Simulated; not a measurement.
# The (110) face of fcc Sr (8-atom slab): surface electronic structure, part 2 of 3

Wanted: the bands by layer, the work function or ionisation potential, and valence spectra of the (110) face of fcc Sr (8-atom slab).

DFT, PBEsol, plane-wave PAW, default files, scalar-relativistic.

So far, work function, upper face (eV): step 2 (relaxation) 2.59.

## 3. Layer-resolved bands, DOS and potential

The main run: bands along the zone's path, each state's share in the top and middle regions, the DOS and the planar potential.

The input, input.yaml:

```yaml
crystal:
  lattice:
    - [6.0847, 0.0, 0.0]
    - [0.0, 4.3025326315, 0.0]
    - [0.0, 0.0, 28.0588642102]
  atoms:
    - { symbol: Sr, position: [1.0, 0.0, 0.7568563215] }
    - { symbol: Sr, position: [0.5, 0.5, 0.6847598278] }
    - { symbol: Sr, position: [1.0, 0.0, 0.6116312533] }
    - { symbol: Sr, position: [0.5, 0.5, 0.538334879] }
    - { symbol: Sr, position: [1.0, 0.0, 0.461665121] }
    - { symbol: Sr, position: [0.5, 0.5, 0.3883687467] }
    - { symbol: Sr, position: [1.0, 0.0, 0.3152401722] }
    - { symbol: Sr, position: [0.5, 0.5, 0.2431436785] }
kpoints:
  mp_grid: { grid: [6, 10, 1] }
scf:
  occupations: { method: fermi_dirac, width: 0.05 }
  n_extra_bands: 24
hamiltonian:
  xc: pbesol
  pseudopotentials: { kind: paw }
output:
  forces: true
  write_potential: true
  volumetric_format: []
  efg: { contact_densities: true }
  dos:
    projected: true
    de: 0.05
    e_range: [-30, 12]
    method: { smearing: { sigma: 0.15, scheme: gaussian } }
  eigenstates:
    kpoints:
      - [0.5, 0.0, 0.0]
      - [0.45, 0.0, 0.0]
      - [0.4, 0.0, 0.0]
      - [0.35, 0.0, 0.0]
      - [0.3, 0.0, 0.0]
      - [0.25, 0.0, 0.0]
      # [... 40 more points ...]
      - [0.5, 0.07142857, 0.0]
      - [0.5, 0.03571429, 0.0]
    e_range: [-8.0, 4.0]
    unfold:
      supercell_matrix: [[1, 0, 0], [0, 1, 0], [0, 0, 1]]
      layers:
        axis: 3
        edges: [0.100586, 0.351804, 0.391339, 0.608661, 0.648195, 0.899414]
```

Run with:

```console
dft run input.yaml --threads 4 --pin off --max-ram 10240MiB --backend cpu --events-out ev --progress --plain --runs-dir out
```

Numbers of over 12 decimals in the logs are rounded to 6 here.

What it wrote:

```text
[...]
Sr: output.efg is read without spin–orbit coupling, which moves field gradients at and beside such atoms by some per cent and up to a factor of two; PAW files take it under magnetization.noncollinear and magnetization.spin_orbit
[...]
Crystal: 8 atoms, lattice volume = 734.570 Å³
Basis set: ecut = 420 eV, 14395 PW (Γ), exchange–correlation on 90×60×384 points (8 copies of the dense FFT grid, shifted against one another)
Bands: 64, of which v1, the nominal top of the filled ones, is band 40 counted from 1 (39 counted from 0)
Symmetry: 8 space group operations
[...]
k-points: 24 of 60
[...]
SCF iter   1: F=—  HF=-27936.367321 eV  |F-HF|=—  |Δ(HF+E_count)|=         —  Δρ=2.92e-3  dr2=4.25e0  ethr=1.77e-3  ⟨swp⟩=12.5  Hψ=10472  notcnv=0  defer=31
[...]
SCF iter   8: F=-27936.245864 eV  HF=-27936.245864 eV  |F-HF|=5.26e-8  |Δ(HF+E_count)|=   1.74e-9  Δρ=1.94e-6  dr2=8.03e-8  ethr=1.25e-10  ⟨swp⟩=23.0  Hψ=16294  notcnv=0
SCF 1 converged in 8 iterations: F = -27936.245864 eV  dr2 = 8.03e-8
[...]
NSCF: frozen V_eff on 48 k-points
[...]
SCF converged after 8 iterations
Free energy (F): -27936.245864 eV
[...]
Internal energy: -27936.149200 eV  (E = F + TS)
E sigma→0 (E₀):  -27936.197532 eV
Entropy (-TS):   -0.096665 eV (-12.083 meV/atom)
Fermi energy:    2.029004 eV
[...]
--- Forces (eV/Å), atoms counted from 1 ---
  atom   1  Sr     0.00000000     0.00000000     0.00189069
  atom   2  Sr     0.00000000     0.00000000     0.00194763
  atom   3  Sr     0.00000000     0.00000000     0.00482961
  atom   4  Sr     0.00000000     0.00000000    -0.08367114
  atom   5  Sr     0.00000000     0.00000000     0.08367114
  atom   6  Sr     0.00000000     0.00000000    -0.00482961
  atom   7  Sr     0.00000000     0.00000000    -0.00194763
  atom   8  Sr     0.00000000     0.00000000    -0.00189069
  max |Σ_I F_I| component: 5.20e-18 eV/Å
--- PAW observables at the nuclei: V_zz in 10²¹ V/m², potentials from the cell's mean, atoms counted from 1 ---
  atom   1  Sr V_zz =    -2.772180   η = 0.6443   by run symmetry: allowed
            electrostatic potential = -5499.612739 V   contact ρ = 400410.758684 e/Å³
  atom   2  Sr V_zz =    +2.364156   η = 0.2397   by run symmetry: allowed
            electrostatic potential = -5500.272339 V   contact ρ = 400404.870049 e/Å³
  atom   3  Sr V_zz =    -0.464472   η = 0.4473   by run symmetry: allowed
            electrostatic potential = -5500.337268 V   contact ρ = 400404.637336 e/Å³
  atom   4  Sr V_zz =    +0.931185   η = 0.9349   by run symmetry: allowed
            electrostatic potential = -5500.278992 V   contact ρ = 400405.027741 e/Å³
  atom   5  Sr V_zz =    +0.931185   η = 0.9349   by run symmetry: allowed
            electrostatic potential = -5500.278992 V   contact ρ = 400405.027741 e/Å³
  atom   6  Sr V_zz =    -0.464472   η = 0.4473   by run symmetry: allowed
            electrostatic potential = -5500.337268 V   contact ρ = 400404.637336 e/Å³
  atom   7  Sr V_zz =    +2.364156   η = 0.2397   by run symmetry: allowed
            electrostatic potential = -5500.272339 V   contact ρ = 400404.870049 e/Å³
  atom   8  Sr V_zz =    -2.772180   η = 0.6443   by run symmetry: allowed
            electrostatic potential = -5499.612739 V   contact ρ = 400410.758684 e/Å³
--- Band table (eV; the first three rows and the last of 24) ---
  k-point 0: bands = [... 36 lower, 0.9751, 1.4537, 1.7177, 1.7712, 2.2327, 2.2392, 2.4095, 2.7221, ... 20 higher]
  k-point 1: bands = [... 36 lower, 1.0544, 1.5468, 1.7849, 1.8447, 2.2793, 2.2909, 2.4383, 2.6809, ... 20 higher]
  k-point 2: bands = [... 36 lower, 1.2573, 1.7994, 1.9091, 2.0027, 2.3624, 2.4351, 2.4714, 2.5791, ... 20 higher]
  k-point 23: bands = [... 36 lower, 1.9525, 1.9525, 1.9655, 1.9655, 2.0259, 2.0259, 2.0362, 2.0362, ... 20 higher]
```

Wall time 39 s (4 threads of Intel Xeon Platinum 8488C (Sapphire Rapids), shared host); peak memory 2.2 GiB; 2.5 min of CPU time.

Reading the cycles: dr2 is the Hartree energy of the density residual (eV), the measure of convergence; HF is the Harris–Foulkes estimate of the energy, which meets the free energy F at convergence.

This step gave:

```yaml
free_energy: -27936.2459 eV
energy_at_zero_smearing: -27936.1975 eV
smearing_term_ts: 0.09666 eV
fermi_energy: 2.029 eV
zero_of_energy: Fermi level
share_of_occupied_states_in_no_projected_shell: 0.0551 of the occupied states in the window
dos_at_the_fermi_level: 11.46 states/eV/cell
work_function_upper_face: 2.600 eV
work_function_lower_face: 2.600 eV
```

A(k,E), total over k along the path and E. Zero: Fermi level.

Ten even steps from '0' (0.0 eV⁻¹) to '9' (19.4 eV⁻¹), each cell a mean:
```
953222233212222222345643223699
134322222332222133322222345311
333555554445556643322223444433
333233345678777776444556653333
222222222233222224667775222222
000012222211322222333321200000
001211111110123323222222221000
222110000001012333221123222222
221100000000110000000001232222
211000000010100000000000012333
110001110011000000000000000001
001110001110000000000000000000
000011111000000000000000000000
000000000000000000000000000000
000000000000000000000000000000
000000000000000000000000000000
000000000000000000000000000000
000000000000000000000000000000
000000000000000000000000000000
000000000000000000000000000000
000000000000000000000000000000
000000000000000000000000000000
```
Columns: k along the path (Å⁻¹) from 0 to 2.49; rows upwards: E (eV) from -7.7 to 2.13.

A(k,E), top over k along the path and E. Zero: Fermi level.

Ten even steps from '_' (0.00 eV⁻¹) to '@' (4.95 eV⁻¹), each cell a mean:
```
@@**--::------==--::..------------==++****##**==----++##@@@@
::--==--::::::::--==--::::::::::------::::::----++**++==::..
==++++**********++++++****++++==----::------------========--
------::::------==++##%%##%%%%%%%%##**++++++++**##**========
----------::::::::------::::::::--==++********++::::::------
________::::::----::....----::::::::--------::..::__________
____..::....____......____::::::::----::::::::::::::..______
::::::....____________..__..::--::::..........::::::::::..::
::::....________________....____________________..--::::::::
--....______________..__..__________________________..::----
__................__....____________________________________
______..............________________________________________
____________________________________________________________
____________________________________________________________
____________________________________________________________
____________________________________________________________
____________________________________________________________
____________________________________________________________
____________________________________________________________
____________________________________________________________
____________________________________________________________
____________________________________________________________
```
Columns: k along the path (Å⁻¹) from 0 to 2.49; rows upwards: E (eV) from -7.7 to 2.13.

A(k,E), middle over k along the path and E. Zero: Fermi level.

Ten even steps from '0' (0.0 eV⁻¹) to '9' (6.8 eV⁻¹), each cell a mean:
```
842222222112100000134532112589
034321111221231134321111235310
322344433334447854322122454433
333333446777776764333446653333
122222222233222224678885211111
000011122221321112333322200000
001221110000133333211112222000
222100000001013443332233112222
222100000000111000000001331112
211000000010110000000000013332
210001110001000000000000000012
001100000110000000000000000000
000011111000000000000000000000
000000000000000000000000000000
000000000000000000000000000000
000000000000000000000000000000
000000000000000000000000000000
000000000000000000000000000000
000000000000000000000000000000
000000000000000000000000000000
000000000000000000000000000000
000000000000000000000000000000
```
Columns: k along the path (Å⁻¹) from 0 to 2.49; rows upwards: E (eV) from -7.7 to 2.13.

Peaks of A(k,E) at the labelled points: for each region the eleven nearest the zero at most, each over 6 % of that point's highest, and the highest may be left out; weight and spread sum the levels within three half widths or 0.3 eV, so near peaks share levels. Peaks of the spectral function, the first 40 of 128 rows:

```csv
point,weight on,E (eV),A (1/eV),weight near the peak,rms spread of levels (eV)
X,total,-2.06,13.31,4,0.144
X,total,-1.62,13.11,2,0
X,total,-1.22,13.01,2,0
X,total,0.1,13.12,2,0
X,total,0.42,13.52,2,0
X,total,0.76,13.68,4,0.127
X,total,1.02,14.2,6,0.192
X,total,1.24,13.8,4,0.108
X,total,1.86,18.66,10,0.116
X,total,1.94,20.64,10,0.116
X,total,2.02,20.77,12,0.153
X,top,-2.06,4.172,0.938,0.134
X,top,-1.62,4.179,0.643,0
X,top,-1.22,2.797,0.425,0
X,top,0.1,4.755,0.733,0
X,top,0.42,3.572,0.523,0
X,top,0.76,3.869,0.813,0.116
X,top,1.02,2.066,1.752,0.212
X,top,1.24,6.155,1.179,0.087
X,top,1.86,6.468,2.477,0.114
X,top,1.92,7.469,2.477,0.114
X,top,2.14,5.275,3.056,0.168
X,middle,-2.06,2.645,1.459,0.125
X,middle,-1.62,4.163,0.634,0
X,middle,-1.22,5.447,0.843,0
X,middle,0.1,2.115,0.306,0
X,middle,0.42,5.119,0.773,0
X,middle,0.76,4.166,1.74,0.12
X,middle,1.02,7.554,1.764,0.125
X,middle,1.86,4.463,3.682,0.105
X,middle,2.04,8.737,4.15,0.127
X,middle,2.14,14.21,4.15,0.127
Γ,total,-1.88,6.357,1,0
Γ,total,-1.06,6.51,1,0
Γ,total,-0.58,6.918,2,0.132
Γ,total,-0.28,10.4,3,0.139
Γ,total,0.2,13.44,3,0.082
Γ,total,0.38,8.134,3,0.082
Γ,total,0.74,14.55,7,0.1
Γ,total,0.84,19.39,7,0.1
```

The DOS has structure finer than the step of the table below, so its rows give means over 1 eV, whole bins alone (the curve runs from -21.2 to 1.93 eV). Peaks (eV: height): total -19.2: 39.8, -18.5: 114, 0.5: 20.8; Sr 4d* 0.5: 20.4; Sr 5s -0.9: 6.32; Sr 5p -1.7: 0.0572, -1.3: 0.0556; Sr 4p -19.2: 39.7, -18.5: 114.

* holds the states left over by the projection beside any projected weight of its own. DOS against E, zero at the Fermi level; means over each step; values in states/eV/cell:

```csv
E (eV),total,Sr 4d*,Sr 5s,Sr 5p,Sr 4p
-20,0.0242,0,4.6e-5,0,0.0242
-19,29.2,0,0.0798,0,29.1
-18,18.8,0,0.0395,0,18.7
-17,0,0,0,0,0
-16,0,0,0,0,0
-15,0,0,0,0,0
-14,0,0,0,0,0
-13,0,0,0,0,0
-12,0,0,0,0,0
-11,0,0,0,0,0
-10,0,0,0,0,0
-9,0,0,0,0,0
-8,0,0,0,0,0
-7,0,0,0,0,0
-6,0,0,0,0,0
-5,0,0,0,0,0
-4,0.0689,8.8e-5,0.0685,2.4e-4,0
-3,1.67,0.0105,1.64,0.0169,0
-2,3.67,0.130,3.49,0.0458,0
-1,6.61,1.14,5.43,0.0407,0
0,12.2,9.91,2.31,0.00852,0
1,18.4,18.0,0.360,0.00328,0
```

Simulated valence spectra by photon energy, shown to 13 eV, since a deeper line would dwarf them at some energies; the 100 % can be that line's tail at the edge; this run's widths, added to any smearing of the DOS itself: Gaussian 0.15 eV, Lorentzian 0.1 eV plus 0.05 an eV of depth. Intensity against binding energy, zero at the Fermi level; values in % of the maximum within 13 eV:

```csv
binding energy (eV),21.2 eV,100 eV,1253.6 eV,1486.7 eV,9251.7 eV
-1,0.857,2.11,3.43,3.74,2.67
0,71.4,68.0,68.7,67.7,29.3
1,25.1,66.4,70.9,78.2,97.6
2,3.95,31.6,35.1,40.2,58.0
3,0.894,12.2,17.7,20.5,29.6
4,0.182,2.48,5.10,5.72,4.77
5,0.0944,2.09,4.83,5.39,3.57
6,0.0603,2.21,5.37,5.98,3.72
7,0.0421,2.48,6.20,6.91,4.19
8,0.0312,2.89,7.34,8.18,4.90
9,0.0240,3.46,8.88,9.89,5.89
10,0.0191,4.24,11.0,12.2,7.28
11,0.0155,5.34,14.0,15.6,9.26
12,-,6.95,18.4,20.6,12.2
```

Maxima picked by a test of local sharpness, so broad peaks and shoulders can be missing; peaks within 0.45 eV of a curve's cut are left out. Valence peaks, by row:

```csv
photon energy (eV),binding energy (eV),height (% of the maximum within 13 eV),main shell,its share (%)
21.2,0.1,100,Sr 4d*,99.3
100,19.1,1011,Sr 4p,99.97
100,0.15,100,Sr 4d*,71.72
1254,18.6,2363,Sr 4p,99.98
1254,0.15,100,Sr 4d*,71.62
1487,18.6,2651,Sr 4p,99.98
1487,0.8,84.65,Sr 5s,69.03
1487,0.15,100,Sr 4d*,67.31
9252,18.55,1631,Sr 4p,99.93
9252,0.9,100,Sr 5s,96.4
```

The planar mean, electrostatic potential oscillates, so the rows of the table below give means over windows of 2.05 Å about each position, cut where the curve ends. Its maxima inside the range that stand out by 2 % of the span (Å: eV): 7.9: -1.35, 9.9: -1.07, 12.0: -1.11, 14.0: -0.740, 16.1: -1.11, 18.1: -1.07, 20.2: -1.35. Its minima: 6.9: -8.19, 8.9: -7.77, 11.0: -7.86, 13.0: -7.85, 15.1: -7.85, 17.1: -7.86, 19.1: -7.77, 21.2: -8.19.

From the Fermi level. Planar mean, electrostatic potential against z; means over each step:

```csv
z (Å),"planar mean, electrostatic potential (eV)"
1.02,2.60
3.07,2.56
5.12,1.40
7.17,-4.35
9.22,-4.11
11.28,-4.15
13.32,-3.98
15.37,-4.11
17.42,-4.13
19.47,-4.20
21.52,-3.81
23.57,2.18
25.62,2.59
27.67,2.60
```

Recipe: projected DOS times atomic cross section and asymmetry factor (linear light, 54.7° from the polarisation), occupied states only, Fermi edge at 77 K, a Lorentzian width of 0.1 eV growing by 0.05 eV per eV of binding energy, and a resolution of 0.15 eV. Each atom is damped by exp[−depth/(λ cos θ)], θ = 75° from the normal, λ from the universal curve. Curves are cut 10 eV under the photon energy, above any shell that the free atom's threshold puts out of reach, or at the lower edge of the window: 11.2 eV at 21.2 eV, 21.2 eV at 100 eV, 21.2 eV at 1253.6 eV, 21.2 eV at 1486.7 eV and 21.2 eV at 9251.7 eV. A star in tables and legends marks shells that hold the states left over by the projection (5.5 % of the filled ones), a stand-in for orbitals that the files don't project on. Matrix elements of the solid and inelastic losses aren't modelled, nor non-dipole terms, which matter above 3 keV.

How the area divides among the shells (%):

```csv
shell,21.2 eV,100 eV,1253.6 eV,1486.7 eV,9251.7 eV
Sr 5s,4.1,5.0,2.2,2.3,6.2
Sr 4p,0.0,92.3,96.6,96.7,93.6
Sr 4d*,95.8,2.8,1.2,1.0,0.1
```

Regions along c: top from 18.2 to 25.2 Å, middle from 11.0 to 17.1 Å.

States with weight above 0.08 nearest the zero at X of the zone, within the window kept, -3.6 to 2.2 eV (levels that the program groups as degenerate share a row):

```csv
E (eV),"weight, total","weight, top","weight, middle"
-1.62,2.00,0.64,0.63
-1.22,2.00,0.42,0.84
0.10,2.00,0.73,0.31
0.42,2.00,0.52,0.77
0.77,2.00,0.57,0.59
1.02,2.00,0.24,1.15
1.24,2.00,0.94,0.02
1.85,2.00,0.69,0.52
1.93,2.00,0.90,0.13
2.03,2.00,0.22,0.98
```

States with weight above 0.08 nearest the zero at Γ of the zone, within the window kept, -3.6 to 2.2 eV (levels that the program groups as degenerate share a row):

```csv
E (eV),"weight, total","weight, top","weight, middle"
-0.57,1.00,0.14,0.56
-0.31,1.00,0.34,0.28
-0.26,1.00,0.34,0.16
0.20,1.00,0.27,0.28
0.21,1.00,0.33,0.32
0.38,1.00,0.09,0.66
0.69,1.00,0.26,0.36
0.74,1.00,0.20,0.35
0.82,1.00,0.23,0.37
0.84,1.00,0.29,0.35
```

States with weight above 0.08 nearest the zero at Y of the zone, within the window kept, -3.6 to 2.2 eV (levels that the program groups as degenerate share a row):

```csv
E (eV),"weight, total","weight, top","weight, middle"
-1.08,2.00,0.59,0.40
-0.79,2.00,0.45,0.98
-0.48,2.00,0.67,0.45
0.34,2.00,0.45,0.84
0.47,2.00,0.48,0.56
0.50,2.00,0.97,0.01
0.68,2.00,0.30,1.23
0.84,2.00,0.78,0.28
1.07,2.00,0.24,1.02
1.14,2.00,0.13,1.43
```

States with weight above 0.08 nearest the zero at S of the zone, within the window kept, -3.6 to 2.2 eV (levels that the program groups as degenerate share a row):

```csv
E (eV),"weight, total","weight, top","weight, middle"
-1.06,2.00,0.30,1.09
-0.68,2.00,0.62,0.35
-0.08,2.00,0.61,0.74
-0.06,2.00,0.74,0.18
0.00,2.00,0.30,0.87
0.01,2.00,0.04,1.77
0.37,2.00,0.80,0.33
0.51,2.00,0.50,0.71
0.77,2.00,0.62,0.53
1.03,2.00,0.69,0.52
```

The largest force component on a free atom is 0.005 eV/Å, so the atoms are at rest for these settings too. At the Fermi level the DOS is 11.46 states/eV a cell.

(Continued in part 3 of 3.)

[Logs are printed without paths, hosts, clocks, repeated set-up lines and the standing remarks that a program may print on its own settings, such as how far it seeks lower states.]

[Hosts, paths, dates, database ids (printed as entryN), source tags and the programs' standing remarks are cut or masked in the printed files.]

[Maps of the electrostatic potential energy from the program leave out the sawtooth potential of an applied field or a dipole correction, so their vacuum need not be flat; work functions include it.]
